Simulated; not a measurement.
# Al (Fm-3m, 1 atom in the cell): phonon inputs changed, part 2 of 2

Which inputs matter for the phonons of Al (Fm-3m, 1 atom in the cell), and which break the run?

DFT LDA, scalar-relativistic, plane waves, norm-conserving pseudopotentials.

So far, highest frequency on the path or at a solved wavevector (cm⁻¹): step 2 (phonons on a q mesh) 332; step 4 (q mesh 2×2×2) 332.

**5. Test: Fermi-Dirac smearing 0.025 eV**

The change under test: Fermi-Dirac smearing 0.025 eV. Smearing changes how the states near the Fermi level or the gap screen a displacement. Against the base run the input also has a 2×2×2 q mesh.

input.yaml reads:

```yaml
crystal:
  lattice:
    - [0.0, 1.9888943898, 1.9888943898]
    - [1.9888943898, 0.0, 1.9888943898]
    - [1.9888943898, 1.9888943898, 0.0]
  atoms:
    - { symbol: Al, position: [0.0, 0.0, 0.0] }
kpoints:
  mp_grid: { grid: [20, 20, 20] }
hamiltonian:
  xc: lda
  pseudopotentials: { kind: nc }
scf:
  occupations: { method: fermi_dirac, width: 0.025 }
output:
  eigenvalues: true
phonons:
  method: dfpt
  qmesh: [2, 2, 2]
  temperatures: { t_max: 1000, t_step: 50 }
  qpath:
    path:
      - [[0.0, 0.0, 0.0], [0.5, 0.0, 0.5], [0.625, 0.25, 0.625]]
      - [[0.375, 0.375, 0.75], [0.0, 0.0, 0.0], [0.5, 0.5, 0.5], [0.5, 0.25, 0.75], [0.5, 0.0, 0.5]]
    npoints: 10
```

Started as:

```console
$ dft run input.yaml --threads 4 --pin off --max-ram 10240MiB --backend cpu --events-out ev --progress --plain --runs-dir out
```

Log:

```text
[...]
Crystal: 1 atoms, lattice volume = 15.735 Å³
Basis set: ecut = 598.650497 eV, 531 PW (Γ), exchange–correlation on 48×48×48 points (8 copies of the dense FFT grid, shifted against one another)
Bands: 6, of which v1, the nominal top of the filled ones, is band 2 counted from 1 (1 counted from 0)
Symmetry: 48 space group operations
k-points: 256 of 8000
[...]
SCF iter   1: F=—  HF=-64.330558 eV  |F-HF|=—  |Δ(HF+E_count)|=         —  Δρ=2.22e-2  dr2=7.43e-2  ethr=3.10e-3  ⟨swp⟩=5.9  Hψ=15698  notcnv=0
[...]
SCF iter   6: F=-64.304524 eV  HF=-64.304524 eV  |F-HF|=7.39e-13  |Δ(HF+E_count)|=  3.20e-10  Δρ=2.48e-7  dr2=2.83e-12  ethr=1.00e-12  ⟨swp⟩=8.7  Hψ=8473  notcnv=0
SCF 1 converged in 6 iterations: F = -64.304524 eV  dr2 = 2.83e-12
[...]
SCF converged after 6 iterations
Free energy (F): -64.304524 eV
[...]
Internal energy: -64.303429 eV  (E = F + TS)
E sigma→0 (E₀):  -64.303976 eV
Entropy (-TS):   -0.001095 eV (-1.095 meV/atom)
Fermi energy:    8.275079 eV
[...]
--- Band table (eV; the first three rows and the last of 256) ---
[...]
ASR residual: 2.615e-4 → 0.000e0 eV/Å²; symmetrization residual: 5.421e-20 eV/Å²
  ASR residual per site (eV/Å²): 2.61e-4
  Γ frequencies (cm⁻¹): 0.00 0.00 0.00
--- Phonons (arbitrary-q DFPT): 3 irreducible q on the 2×2×2 mesh ---
[...]
interpolated dispersion: 62 rows × 3 modes
[...]
```

It took 7.6 s on 4 threads of Arm Neoverse V2, shared host; peak memory 1.2 GiB.

This step gave:

```yaml
sum_rule_residual_before_enforcement: 2.61e-4 eV/Å²
highest_frequency_on_the_path_or_at_a_solved_wavevector: 332.7 cm⁻¹
mean_frequency: 209.5 cm⁻¹
lowest_mode_on_the_q_mesh_acoustic_modes_at_gamma_apart: 142.6 cm⁻¹
```

Frequencies (cm⁻¹) solved at each irreducible wavevector; negative means imaginary. Frequencies by wavevector, by row:

| q in reciprocal lattice units | star | mode 1 | mode 2 | mode 3 |
| --- | --- | --- | --- | --- |
| 0 0 0 | 1 | 0 | 0 | 0 |
| 0 0 -0.5 | 4 | 142.6 | 142.6 | 332.7 |
| 0 -0.5 -0.5 | 3 | 195.5 | 195.5 | 332.2 |

With Fermi-Dirac smearing 0.025 eV the modes at the wavevectors that both meshes hold move by up to 3.6 cm⁻¹.

**6. Test: Gaussian smearing 0.3 eV**

The change under test: Gaussian smearing 0.3 eV. Smearing changes how the states near the Fermi level or the gap screen a displacement. Against the base run the input also has a 2×2×2 q mesh.

input.yaml, as its differences from that of step 5:

```diff
@@ -13,3 +13,3 @@
 scf:
-  occupations: { method: fermi_dirac, width: 0.025 }
+  occupations: { method: gaussian, width: 0.3 }
 output:
```

Log:

```text
[...]
Crystal: 1 atoms, lattice volume = 15.735 Å³
Basis set: ecut = 598.650497 eV, 531 PW (Γ), exchange–correlation on 48×48×48 points (8 copies of the dense FFT grid, shifted against one another)
Bands: 6, of which v1, the nominal top of the filled ones, is band 2 counted from 1 (1 counted from 0)
Symmetry: 48 space group operations
k-points: 256 of 8000
[...]
SCF iter   1: F=—  HF=-64.339537 eV  |F-HF|=—  |Δ(HF+E_count)|=         —  Δρ=2.22e-2  dr2=7.42e-2  ethr=3.10e-3  ⟨swp⟩=5.2  Hψ=14257  notcnv=0
[...]
SCF iter   6: F=-64.313587 eV  HF=-64.313587 eV  |F-HF|=2.13e-13  |Δ(HF+E_count)|=  5.38e-10  Δρ=7.65e-8  dr2=9.09e-13  ethr=1.00e-12  ⟨swp⟩=7.3  Hψ=9537  notcnv=0
SCF 1 converged in 6 iterations: F = -64.313587 eV  dr2 = 9.09e-13
[...]
SCF converged after 6 iterations
Free energy (F): -64.313587 eV
[...]
Internal energy: -64.295468 eV  (E = F + TS)
E sigma→0 (E₀):  -64.304528 eV
Entropy (-TS):   -0.018119 eV (-18.119 meV/atom)
Fermi energy:    8.233889 eV
[...]
--- Band table (eV; the first three rows and the last of 256) ---
[...]
ASR residual: 5.286e-6 → 0.000e0 eV/Å²; symmetrization residual: 2.541e-21 eV/Å²
  ASR residual per site (eV/Å²): 5.29e-6
  Γ frequencies (cm⁻¹): 0.00 0.00 0.00
--- Phonons (arbitrary-q DFPT): 3 irreducible q on the 2×2×2 mesh ---
[...]
interpolated dispersion: 62 rows × 3 modes
[...]
```

The job ended after 7.8 s (4 threads; peak memory 1.2 GiB; 28 s of CPU time).

This step gave:

```yaml
sum_rule_residual_before_enforcement: 5.29e-6 eV/Å²
highest_frequency_on_the_path_or_at_a_solved_wavevector: 330.6 cm⁻¹
mean_frequency: 209.8 cm⁻¹
lowest_mode_on_the_q_mesh_acoustic_modes_at_gamma_apart: 143.7 cm⁻¹
```

Frequencies (cm⁻¹) solved at each irreducible wavevector; negative means imaginary. Frequencies by wavevector, by row:

```csv
q in reciprocal lattice units,star,mode 1,mode 2,mode 3
0 0 0,1,0,0,0
0 0 -0.5,4,143.7,143.7,330.6
0 -0.5 -0.5,3,199.7,199.7,327.6
```

With Gaussian smearing 0.3 eV the modes at the wavevectors that both meshes hold move by up to 2.9 cm⁻¹.

**7. Summary of results**

| Item | Value |
| --- | --- |
| highest frequency, base (4×4×4) | 332 cm⁻¹ |
| highest frequency, response accuracy high (2×2×2) | 332 cm⁻¹ |
| highest frequency, Fermi-Dirac smearing 0.025 eV (2×2×2) | 333 cm⁻¹ |
| highest frequency, Gaussian smearing 0.3 eV (2×2×2) | 331 cm⁻¹ |

**Reading.** Of the tests that ran, the largest move (3.6 cm⁻¹) comes with Fermi-Dirac smearing 0.025 eV. With fixed occupations the run was refused at the start: fixed occupations on a metal. With response accuracy high the modes at the wavevectors that both meshes hold move by less than 0.1 cm⁻¹. With Fermi-Dirac smearing 0.025 eV the modes at the wavevectors that both meshes hold move by up to 3.6 cm⁻¹. With Gaussian smearing 0.3 eV the modes at the wavevectors that both meshes hold move by up to 2.9 cm⁻¹. With no gap, or one that is small against the smearing, the frequencies hang on the k mesh and the smearing, most of all near Kohn anomalies. A phonon run warned that its eigensolver left some bands unconverged in a pass. These are harmonic frequencies at zero temperature: anharmonic shifts, linewidths and thermal expansion are left out.

[Logs are printed without paths, hosts, clocks, repeated set-up lines and the standing remarks that a program may print on its own settings, such as how far it seeks lower states.]

[Hosts, paths, dates, database ids (printed as entryN), source tags and the programs' standing remarks are cut or masked in the printed files.]
